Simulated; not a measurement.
# Charge state +4 of Sb_Li (site 2) in Li5SbO5 (C2/m)

Wanted: the geometry of Sb_Li (site 2) at charge +4 in Li5SbO5 (C2/m), and the states that it brings. We take a cell of 88 host atoms with 1 Li taken out and 1 Sb put in.

Method: plane-wave PAW DFT, PBEsol and r2SCAN; relaxation and single points of a defect supercell at fixed charge in a uniform background.

## (1) Set-up

The cell holds 88 atoms: 39 Li, 9 Sb and 40 O. Its edges and angles: a = 10.478 Å, b = 10.478 Å, c = 11.601 Å, α = 107.4°, β = 107.4°, γ = 45.2°. It derives from Li5SbO5 (space group C2/m). Nearest the centre at fractional (0.500, 0.500, 0.750): Sb79 at 0.00 Å, O84 at 1.95 Å, O22 at 1.95 Å, O20 at 2.12 Å, O87 at 2.12 Å, Li78 at 2.64 Å, Li16 at 2.64 Å, Sb72 at 2.90 Å. The cell carries charge +4.

Known beforehand: the electronic dielectric constant, (3.28, 3.42, 3.24), and the static one, principal values (10.17, 11.71, 14.19), from a response run on this crystal (DFPT, PBEsol) at that run's own cell.

The cell's shortest repeat is 8.1 Å.

## (2) Relaxing the atoms, PBEsol

Random displacements of about 0.05 Å break the site symmetry at the start, so that the relaxation can reach a distorted minimum if there is one. Forces are taken at one point at (¼, ¼, ¼). The cell holds 4 electrons fewer than the neutral one, with a uniform background that keeps it neutral on the whole.

A first try with fixed occupations did not converge (60 cycles in all, 88 s). This run has a Fermi–Dirac width of 0.01 eV.

The input, qp4.relax_smeared/input.yaml:

```yaml
crystal:
  lattice:
    - [9.67252098, -4.02857631, -0.00426999]
    - [9.67252098, 4.02857631, -0.00426999]
    - [-3.76185093, 0.0, 10.97365032]
  atoms:
    - { symbol: Li, position: [0.14416166, 0.14416166, 0.32854629] }
    - { symbol: Li, position: [0.0, 0.0, 0.25] }
    - { symbol: Li, position: [0.34427385, 0.34427385, 0.43001391] }
    - { symbol: Li, position: [0.15572615, 0.15572615, 0.06998609] }
    - { symbol: Li, position: [0.35583834, 0.35583834, 0.17145371] }
    - { symbol: Sb, position: [0.0, 0.0, 0.0] }
    - { symbol: O, position: [0.07251339, 0.07251339, 0.41288109] }
    - { symbol: O, position: [0.25, 0.25, 0.0] }
    - { symbol: O, position: [0.42104472, 0.42104472, 0.34073076] }
    - { symbol: O, position: [0.07895528, 0.07895528, 0.15926924] }
    - { symbol: O, position: [0.42748661, 0.42748661, 0.08711891] }
    - { symbol: Li, position: [0.14416166, 0.14416166, 0.82854629] }
    - { symbol: Li, position: [0.0, 0.0, 0.75] }
    - { symbol: Li, position: [0.34427385, 0.34427385, 0.93001391] }
    - { symbol: Li, position: [0.15572615, 0.15572615, 0.56998609] }
    - { symbol: Li, position: [0.35583834, 0.35583834, 0.67145371] }
    - { symbol: Sb, position: [0.0, 0.0, 0.5] }
    - { symbol: O, position: [0.07251339, 0.07251339, 0.91288109] }
    - { symbol: O, position: [0.25, 0.25, 0.5] }
    - { symbol: O, position: [0.42104472, 0.42104472, 0.84073076] }
    - { symbol: O, position: [0.07895528, 0.07895528, 0.65926924] }
    - { symbol: O, position: [0.42748661, 0.42748661, 0.58711891] }
    - { symbol: Li, position: [0.14416166, 0.64416166, 0.32854629] }
    - { symbol: Li, position: [0.0, 0.5, 0.25] }
    - { symbol: Li, position: [0.34427385, 0.84427385, 0.43001391] }
    - { symbol: Li, position: [0.15572615, 0.65572615, 0.06998609] }
    - { symbol: Li, position: [0.35583834, 0.85583834, 0.17145371] }
    - { symbol: Sb, position: [0.0, 0.5, 0.0] }
    - { symbol: O, position: [0.07251339, 0.57251339, 0.41288109] }
    - { symbol: O, position: [0.25, 0.75, 0.0] }
    - { symbol: O, position: [0.42104472, 0.92104472, 0.34073076] }
    - { symbol: O, position: [0.07895528, 0.57895528, 0.15926924] }
    - { symbol: O, position: [0.42748661, 0.92748661, 0.08711891] }
    - { symbol: Li, position: [0.14416166, 0.64416166, 0.82854629] }
    - { symbol: Li, position: [0.0, 0.5, 0.75] }
    - { symbol: Li, position: [0.34427385, 0.84427385, 0.93001391] }
    - { symbol: Li, position: [0.15572615, 0.65572615, 0.56998609] }
    - { symbol: Li, position: [0.35583834, 0.85583834, 0.67145371] }
    - { symbol: Sb, position: [0.0, 0.5, 0.5] }
    - { symbol: O, position: [0.07251339, 0.57251339, 0.91288109] }
    - { symbol: O, position: [0.25, 0.75, 0.5] }
    - { symbol: O, position: [0.42104472, 0.92104472, 0.84073076] }
    - { symbol: O, position: [0.07895528, 0.57895528, 0.65926924] }
    - { symbol: O, position: [0.42748661, 0.92748661, 0.58711891] }
    - { symbol: Li, position: [0.64416166, 0.14416166, 0.32854629] }
    - { symbol: Li, position: [0.5, 0.0, 0.25] }
    - { symbol: Li, position: [0.84427385, 0.34427385, 0.43001391] }
    - { symbol: Li, position: [0.65572615, 0.15572615, 0.06998609] }
    - { symbol: Li, position: [0.85583834, 0.35583834, 0.17145371] }
    - { symbol: Sb, position: [0.5, 0.0, 0.0] }
    - { symbol: O, position: [0.57251339, 0.07251339, 0.41288109] }
    - { symbol: O, position: [0.75, 0.25, 0.0] }
    - { symbol: O, position: [0.92104472, 0.42104472, 0.34073076] }
    - { symbol: O, position: [0.57895528, 0.07895528, 0.15926924] }
    - { symbol: O, position: [0.92748661, 0.42748661, 0.08711891] }
    - { symbol: Li, position: [0.64416166, 0.14416166, 0.82854629] }
    - { symbol: Li, position: [0.5, 0.0, 0.75] }
    - { symbol: Li, position: [0.84427385, 0.34427385, 0.93001391] }
    - { symbol: Li, position: [0.65572615, 0.15572615, 0.56998609] }
    - { symbol: Li, position: [0.85583834, 0.35583834, 0.67145371] }
    - { symbol: Sb, position: [0.5, 0.0, 0.5] }
    - { symbol: O, position: [0.57251339, 0.07251339, 0.91288109] }
    - { symbol: O, position: [0.75, 0.25, 0.5] }
    - { symbol: O, position: [0.92104472, 0.42104472, 0.84073076] }
    - { symbol: O, position: [0.57895528, 0.07895528, 0.65926924] }
    - { symbol: O, position: [0.92748661, 0.42748661, 0.58711891] }
    - { symbol: Li, position: [0.64416166, 0.64416166, 0.32854629] }
    - { symbol: Li, position: [0.5, 0.5, 0.25] }
    - { symbol: Li, position: [0.84427385, 0.84427385, 0.43001391] }
    - { symbol: Li, position: [0.65572615, 0.65572615, 0.06998609] }
    - { symbol: Li, position: [0.85583834, 0.85583834, 0.17145371] }
    - { symbol: Sb, position: [0.5, 0.5, 0.0] }
    - { symbol: O, position: [0.57251339, 0.57251339, 0.41288109] }
    - { symbol: O, position: [0.75, 0.75, 0.0] }
    - { symbol: O, position: [0.92104472, 0.92104472, 0.34073076] }
    - { symbol: O, position: [0.57895528, 0.57895528, 0.15926924] }
    - { symbol: O, position: [0.92748661, 0.92748661, 0.08711891] }
    - { symbol: Li, position: [0.64416166, 0.64416166, 0.82854629] }
    - { symbol: Sb, position: [0.5, 0.5, 0.75] }
    - { symbol: Li, position: [0.84427385, 0.84427385, 0.93001391] }
    - { symbol: Li, position: [0.65572615, 0.65572615, 0.56998609] }
    - { symbol: Li, position: [0.85583834, 0.85583834, 0.67145371] }
    - { symbol: Sb, position: [0.5, 0.5, 0.5] }
    - { symbol: O, position: [0.57251339, 0.57251339, 0.91288109] }
    - { symbol: O, position: [0.75, 0.75, 0.5] }
    - { symbol: O, position: [0.92104472, 0.92104472, 0.84073076] }
    - { symbol: O, position: [0.57895528, 0.57895528, 0.65926924] }
    - { symbol: O, position: [0.92748661, 0.92748661, 0.58711891] }
  host:
    repeats: [2, 2, 2]
    atoms:
      - { symbol: Li, position: [0.28832333, 0.28832333, 0.65709259] }
      - { symbol: Li, position: [0.0, 0.0, 0.5] }
      # ... 9 more atoms of the perfect host
total_charge: 4
basis:
  ecutwfc: 420
  xc_grid: 2
hamiltonian:
  xc: pbesol
kpoints:
  mp_grid: { grid: [1, 1, 1], shift: [0.25, 0.25, 0.25] }
scf:
  occupations: { method: fermi_dirac, width: 0.01 }
  max_iter: 60
output:
  forces: true
  charged_corrections:
    epsilon: [3.28, 3.42, 3.24]
    static_epsilon: [[14.06, 0.0, 0.71], [0.0, 11.71, 0.0], [0.71, 0.0, 10.3]]
    defect_position: [0.5, 0.5, 0.75]
relax:
  f_tol: 0.02
  max_steps: 80
  random_displacement: { amplitude: 0.05, seed: 7773 }
checkpoint:
  write: "../qp4.relax_smeared.run"
  compress: false
  write_wavefunctions: true
  write_every: 100000
```

Launch:

```console
dft run input.yaml --threads 4 --pin off --max-ram 7536MiB --backend cpu --events-out ev --progress --plain --runs-dir out
```

Numbers of over 12 decimals in the logs are rounded to 6 here.

What it wrote:

```text
[... repeated set-up lines and file paths are left out, and long positions are rounded to six places ...]
Engine: dft, aarch64-unknown-linux-gnu
Pseudopotentials: kind: paw
Pseudopotential: Li, paw, valence charge 3, recommended cutoff 420 eV (normal), Li.paw
Pseudopotential: Sb, paw, valence charge 15, recommended cutoff 420 eV (normal), Sb.paw
Pseudopotential: O, paw, valence charge 6, recommended cutoff 420 eV (normal), O.paw
Functional definition: PBEsol
  exchange = pbesol_x
  correlation = pbesol_c
Crystal: 88 atoms, lattice volume = 855.080 Å³
Basis set: ecut = 420 eV, 16739 PW (Γ), exchange–correlation on 144×144×160 points (8 copies of the dense FFT grid, shifted against one another)
Bands: 332, of which v1, the nominal top of the filled ones, is band 244 counted from 1 (243 counted from 0)
Symmetry: 1 space group operations
k-points: 1
Non-local potential: Li, projectors of the file, l = 0: 3, l = 1: 2, l = 2: 1
Non-local potential: Sb, projectors of the file, l = 0: 2, l = 1: 2, l = 2: 2, l = 3: 2
Non-local potential: O, projectors of the file, l = 0: 2, l = 1: 2, l = 2: 1
PAW form: soft (Blöchl's): semilocal exchange-correlation on the pseudo side does not see the compensation charge
PAW frozen core: Sb, regenerated for the run's functional, and the local potential with it (the file was generated under x = pbe(κ = 0.804, μ = 0.219515), c = pbe(β = 0.066725))
PAW frozen core: O, regenerated for the run's functional, and the local potential with it (the file was generated under x = pbe(κ = 0.804, μ = 0.219515), c = pbe(β = 0.066725))
PAW one-centre angular grid: Li, 110 points (default); XC on 64 Gauss nodes
PAW one-centre angular grid: Sb, 590 points (default); XC on 64 Gauss nodes
PAW one-centre angular grid: O, 110 points (default); XC on 64 Gauss nodes
Initial density: superposition of atomic densities (neutral atoms scaled as one to the charged cell's electrons: chi_scale 0, normalization atom), corrected by the library's trained network
Initial wavefunctions: pseudopotential atomic-orbital guess
Functional: x = pbesol(κ = 0.804, μ = 0.123457), c = pbesol(β = 0.046)
SCF iter   1: F=—  HF=-88111.792784 eV  |F-HF|=—  |Δ(HF+E_count)|=         —  Δρ=2.55e-2  dr2=1.88e1  ethr=1.77e-3  ⟨swp⟩=5.0  Hψ=1270  notcnv=0  defer=66
preconditioner: auto → Resta (q_TF=auto, 2.485 Å⁻¹)  ε∞=3.3  [insulator: Δε(μ)=1.044 eV  Ē_g=15.029 eV  σ=0.010 eV  W_gap=1.00  n_scr=214 (ndim 8)  ℏωp=22.7 eV  f_vac=0.071  D(μ)=0.00/eV (n_scr^D=0)  ε∞_Penn≈3.3]
SCF iter   2: F=—  HF=-88109.215663 eV  |F-HF|=—  |Δ(HF+E_count)|=    2.58e0  Δρ=2.95e-2  dr2=1.28e1  ethr=1.77e-3  ⟨swp⟩=3.0  Hψ=549  notcnv=0  defer=84
SCF iter   3: F=—  HF=-88107.986467 eV  |F-HF|=—  |Δ(HF+E_count)|=    1.23e0  Δρ=1.37e-2  dr2=4.63e0  ethr=1.77e-3  ⟨swp⟩=2.0  Hψ=590  notcnv=0  defer=82
SCF iter   4: F=—  HF=-88107.784469 eV  |F-HF|=—  |Δ(HF+E_count)|=   2.02e-1  Δρ=1.59e-2  dr2=3.23e0  ethr=9.49e-4  ⟨swp⟩=2.0  Hψ=386  notcnv=0  defer=83
SCF iter   5: F=—  HF=-88107.723114 eV  |F-HF|=—  |Δ(HF+E_count)|=   6.14e-2  Δρ=1.06e-2  dr2=1.61e0  ethr=6.61e-4  ⟨swp⟩=1.0  Hψ=249  notcnv=0  defer=83
SCF iter   6: F=—  HF=-88107.633419 eV  |F-HF|=—  |Δ(HF+E_count)|=   8.97e-2  Δρ=6.48e-3  dr2=6.08e-1  ethr=3.29e-4  ⟨swp⟩=2.0  Hψ=252  notcnv=0  defer=83
SCF iter   7: F=—  HF=-88107.656488 eV  |F-HF|=—  |Δ(HF+E_count)|=   2.31e-2  Δρ=9.67e-3  dr2=1.82e0  ethr=1.25e-4  ⟨swp⟩=2.0  Hψ=457  notcnv=0  defer=83  recentre
SCF iter   8: F=—  HF=-88107.644900 eV  |F-HF|=—  |Δ(HF+E_count)|=   1.16e-2  Δρ=6.58e-3  dr2=7.86e-1  ethr=1.25e-4  ⟨swp⟩=3.0  Hψ=593  notcnv=0  defer=83
SCF iter   9: F=—  HF=-88107.638400 eV  |F-HF|=—  |Δ(HF+E_count)|=   6.50e-3  Δρ=6.03e-3  dr2=6.71e-1  ethr=1.25e-4  ⟨swp⟩=2.0  Hψ=250  notcnv=0  defer=83
SCF iter  10: F=—  HF=-88107.610711 eV  |F-HF|=—  |Δ(HF+E_count)|=   2.77e-2  Δρ=3.85e-3  dr2=2.69e-1  ethr=1.25e-4  ⟨swp⟩=1.0  Hψ=249  notcnv=0  defer=83
SCF iter  11: F=—  HF=-88107.600330 eV  |F-HF|=—  |Δ(HF+E_count)|=   1.04e-2  Δρ=1.58e-3  dr2=4.20e-2  ethr=5.51e-5  ⟨swp⟩=2.0  Hψ=250  notcnv=0  defer=83
SCF iter  12: F=—  HF=-88107.601096 eV  |F-HF|=—  |Δ(HF+E_count)|=   7.66e-4  Δρ=2.53e-3  dr2=1.11e-1  ethr=8.60e-6  ⟨swp⟩=2.0  Hψ=253  notcnv=0  defer=83  recentre
SCF iter  13: F=—  HF=-88107.599528 eV  |F-HF|=—  |Δ(HF+E_count)|=   1.57e-3  Δρ=1.45e-3  dr2=4.17e-2  ethr=8.60e-6  ⟨swp⟩=2.0  Hψ=253  notcnv=0  defer=83
SCF iter  14: F=—  HF=-88107.598399 eV  |F-HF|=—  |Δ(HF+E_count)|=   1.13e-3  Δρ=1.05e-3  dr2=1.82e-2  ethr=8.54e-6  ⟨swp⟩=2.0  Hψ=253  notcnv=0  defer=83
SCF iter  15: F=—  HF=-88107.597889 eV  |F-HF|=—  |Δ(HF+E_count)|=   5.10e-4  Δρ=3.06e-4  dr2=1.29e-3  ethr=3.73e-6  ⟨swp⟩=1.0  Hψ=249  notcnv=0  defer=83
SCF iter  16: F=—  HF=-88107.597412 eV  |F-HF|=—  |Δ(HF+E_count)|=   4.77e-4  Δρ=1.83e-4  dr2=4.85e-4  ethr=2.65e-7  ⟨swp⟩=1.0  Hψ=332  notcnv=0  defer=83
SCF iter  17: F=—  HF=-88107.597388 eV  |F-HF|=—  |Δ(HF+E_count)|=   2.41e-5  Δρ=1.12e-4  dr2=1.73e-4  ethr=9.95e-8  ⟨swp⟩=1.0  Hψ=249  notcnv=0  defer=83
SCF iter  18: F=—  HF=-88107.597375 eV  |F-HF|=—  |Δ(HF+E_count)|=   1.31e-5  Δρ=8.86e-5  dr2=1.36e-4  ethr=3.55e-8  ⟨swp⟩=1.0  Hψ=249  notcnv=0  defer=83
[...]
relax step   5: F+E_penalty+E_count = -88112.35363363 eV  Δ(F+E_penalty+E_count) = -2.373e-1 eV  max|allowed force component| = 7.886e-1 eV/Å  Δτ_max = 0.1947 Å  (9 SCF iters, dr2 threshold 1.00e-4 eV, accepted)
relax step   6: F+E_penalty+E_count = -88112.26519895 eV  Δ(F+E_penalty+E_count) = +8.843e-2 eV  max|allowed force component| = 1.232e0 eV/Å  Δτ_max = 0.2000 Å  (16 SCF iters, dr2 threshold 1.00e-4 eV, rejected (line search))
relax step   7: F+E_penalty+E_count = -88112.47872578 eV  Δ(F+E_penalty+E_count) = -1.251e-1 eV  max|allowed force component| = 3.927e-1 eV/Å  Δτ_max = 0.1000 Å  (18 SCF iters, accepted)
relax step   8: F+E_penalty+E_count = -88112.50750485 eV  Δ(F+E_penalty+E_count) = -2.878e-2 eV  max|allowed force component| = 3.061e-1 eV/Å  Δτ_max = 0.0605 Å  (10 SCF iters, dr2 threshold 3.83e-5 eV, accepted)
relax step   9: F+E_penalty+E_count = -88112.45594590 eV  Δ(F+E_penalty+E_count) = +5.156e-2 eV  max|allowed force component| = 6.755e-1 eV/Å  Δτ_max = 0.1500 Å  (14 SCF iters, dr2 threshold 2.32e-5 eV, rejected (line search))
relax step  10: F+E_penalty+E_count = -88112.52515821 eV  Δ(F+E_penalty+E_count) = -1.765e-2 eV  max|allowed force component| = 6.188e-2 eV/Å  Δτ_max = 0.0750 Å  (19 SCF iters, accepted)
relax step  11: F+E_penalty+E_count = -88112.52969881 eV  Δ(F+E_penalty+E_count) = -4.541e-3 eV  max|allowed force component| = 3.473e-2 eV/Å  Δτ_max = 0.0245 Å  (14 SCF iters, accepted)
relax step  12: F+E_penalty+E_count = -88112.53039026 eV  Δ(F+E_penalty+E_count) = -6.914e-4 eV  max|allowed force component| = 2.277e-2 eV/Å  Δτ_max = 0.0094 Å  (13 SCF iters, accepted)
[...]
relax step  13: F+E_penalty+E_count = -88112.53056378 eV  Δ(F+E_penalty+E_count) = -1.735e-4 eV  max|allowed force component| = 6.313e-3 eV/Å  Δτ_max = 0.0043 Å  (11 SCF iters, accepted)
NSCF: frozen V_eff on 1 k-points
the band table was solved once a step of the walk had ended and its energy, with any forces and stress, was formed, with the checks that follow a solve (1373 applications of the Hamiltonian). They found nothing against the state; [...]
SCF converged after 11 iterations
Free energy (F): -88112.530564 eV
Harris-Foulkes:  -88112.530564 eV  (|F-HF|=5.09e-8)
Internal energy: -88112.504105 eV  (E = F + TS)
E sigma→0 (E₀):  -88112.517334 eV
Entropy (-TS):   -0.026459 eV (-0.301 meV/atom)
Fermi energy:    5.242461 eV
--- Per-component energies (eV) ---
  E_band       = -5104.983220
  E_kinetic    = 9764.518920
  E_local      = -37235.181286  (includes V_loc(G=0)·N_el)
  E_nonlocal   = 3996.078039
  E_hartree    = 14995.227655
  E_xc         = -4570.638565
  E_vxc        = -5157.180740  (∫ρ·V_xc dr)
  E_paw        = -47434.557140  (= ΣΔE_a)
  E_vpaw       = -6463.771176  (= ΣTr[D̂ρ^β])
  E_aug_tail   = 0.097846  (compensation charges beyond the density's cutoff)
  E_ewald      = -27632.447804
  E_core_change = 4.398229  (= ΣΔE_core)
  E_smearing   = -0.026459  (= −TS)
  E_closure    = 0.000000  (closes the sum)
  E_deformation_potential = 67.246691  (in the stress; not in F)
  Σ components = -88112.530564   (vs F -88112.530564, Δ=0.00e0)
--- Forces (eV/Å), atoms counted from 1 ---
  atom   1  Li     0.00064350    -0.00039040     0.00003244
  atom   2  Li     0.00000041    -0.00030180     0.00086703
  [... 13 atoms left out ...]
  atom  16  Li    -0.00007932    -0.00081935     0.00136799
  [... 3 atoms left out ...]
  atom  20  O      0.00255044     0.00047225    -0.00343322
  [... 1 atom left out ...]
  atom  22  O     -0.00184337     0.00254647    -0.00239266
  [... 35 atoms left out ...]
  atom  58  Li    -0.00085052    -0.00012561     0.00183218
  [... 13 atoms left out ...]
  atom  72  Sb     0.00008202    -0.00405938     0.00280840
  [... 5 atoms left out ...]
  atom  78  Li    -0.00352247     0.00048767    -0.00092452
  atom  79  Sb     0.00231052    -0.00470697     0.00225974
  [... 3 atoms left out ...]
  atom  83  Sb     0.00569429     0.00249599     0.00131289
  atom  84  O      0.00109159     0.00368408     0.00289972
  [... 2 atoms left out ...]
  atom  87  O     -0.00631425     0.00004517     0.00078412
  [... 1 atom left out ...]
  max |Σ_I F_I| component: 7.28e-5 eV/Å
--- Charged-cell corrections in eV (Makov–Payne, q = +4.000 e, ε = [[14.060, 0.000, 0.710], [0.000, 11.710, 0.000], [0.710, 0.000, 10.300]]) ---
  F (periodic)     = -88112.530564  (uncorrected; the corrections below are reported, never added to it)
  E_corr1          = +2.786004  (monopole, q²α_M/2ε̄L, of the cell on which ε is isotropic)
  F Makov-Payne    = -88109.744560  (F + E_corr1; no measured alignment; for a localised charge, not one spread in a band: unchecked)
  no potential alignment in this run, which stands beside a crystal: run the host's input off dft write-host-input, and read the two finished runs by dft place-levels (neither reads a slab, a wire or a sheet, whose cell leaves a vacuum)
--- Band table (eV) ---
  k-point 0: bands = ["-37.1334", "-36.8680", "-36.8675", "-36.8554", [... 324 left out ...] "17.3871", "17.4510", "17.4951", "17.6143"]
--- Relaxed structure (13 steps of the walk, 11 accepted, 0 SCFs on fresh bases) ---
  F+E_penalty+E_count = -88112.53056378 eV   max|allowed force component| = 6.313e-3 eV/Å
  atoms:
    - { symbol: Li, position: [0.142912, 0.143960, 0.326670] }
    - { symbol: Li, position: [0.000688, -0.000704, 0.249970] }
    [... 13 atoms left out ...]
    - { symbol: Li, position: [0.339178, 0.348310, 0.663790] }
    [... 3 atoms left out ...]
    - { symbol: O, position: [0.436183, 0.417055, 0.833338] }
    [... 1 atom left out ...]
    - { symbol: O, position: [0.422500, 0.436680, 0.594750] }
    [... 35 atoms left out ...]
    - { symbol: Li, position: [0.865208, 0.330403, 0.940108] }
    [... 13 atoms left out ...]
    - { symbol: Sb, position: [0.497089, 0.503917, 0.009254] }
    [... 5 atoms left out ...]
    - { symbol: Li, position: [0.651762, 0.660761, 0.836166] }
    - { symbol: Sb, position: [0.592171, 0.407780, 0.750011] }
    [... 3 atoms left out ...]
    - { symbol: Sb, position: [0.496003, 0.502880, 0.490736] }
    - { symbol: O, position: [0.563161, 0.577565, 0.905195] }
    [... 2 atoms left out ...]
    - { symbol: O, position: [0.583115, 0.563595, 0.666631] }
    [... 1 atom left out ...]
```

Elapsed: 8.4 min, on 4 threads of Arm Neoverse N1, shared host; peak memory 2 GiB; 32 min of CPU time.

Step by step:

```csv
step,energy less that of the first step (eV),largest force component (eV/Å)
1,0.0000,5.9923
2,-2.8896,1.1139
3,-3.9047,1.4434
4,-4.5190,0.8763
5,-4.7563,0.7886
6,-4.6678,1.2323
7,-4.8814,0.3927
8,-4.9101,0.3061
9,-4.8586,0.6755
10,-4.9278,0.0619
11,-4.9323,0.0347
12,-4.9330,0.0228
13,-4.9332,0.0063
```

Relaxation steps 6, 9 were tried and not accepted.

The atoms that moved most (Å, from the sites as typed, ahead of the random displacement, the mean shift of all atoms taken out):

```csv
atom,dx,dy,dz,length
Sb79,0.000,-0.739,0.000,0.739
Li78,0.206,0.040,0.084,0.226
Li16,-0.205,0.040,-0.084,0.225
Li59,-0.030,-0.136,-0.112,0.179
Li58,0.031,-0.137,0.111,0.179
O87,-0.136,-0.075,0.081,0.175
O20,0.136,-0.074,-0.081,0.175
O41,0.085,-0.014,0.137,0.161
```

The largest force component ends at 0.0063 eV/Å, within the tolerance of 0.02 eV/Å. The energy fell by 4.93 eV, counted from the randomly displaced start.

Neighbours of Sb79 at the end:

```csv
atom,distance (Å)
O84,2.036
O22,2.036
O20,2.069
O87,2.070
Li58,2.780
Li59,2.780
Li56,2.926
Li60,2.926
Li16,2.963
Li78,2.964
```

(Continued in part 2 of 2.)

[Logs are printed without paths, hosts, clocks, repeated set-up lines and the standing remarks that a program may print on its own settings, such as how far it seeks lower states.]

[Hosts, paths, dates, database ids (printed as entryN), source tags and the programs' standing remarks are cut or masked in the printed files.]

[A defect's name tells the site on which it was built; relaxed atoms can leave that site.]

[For some hosts the program warned that the k-mesh of the response run may be too coarse for force constants and the static dielectric constant; such warnings are not shown here.]
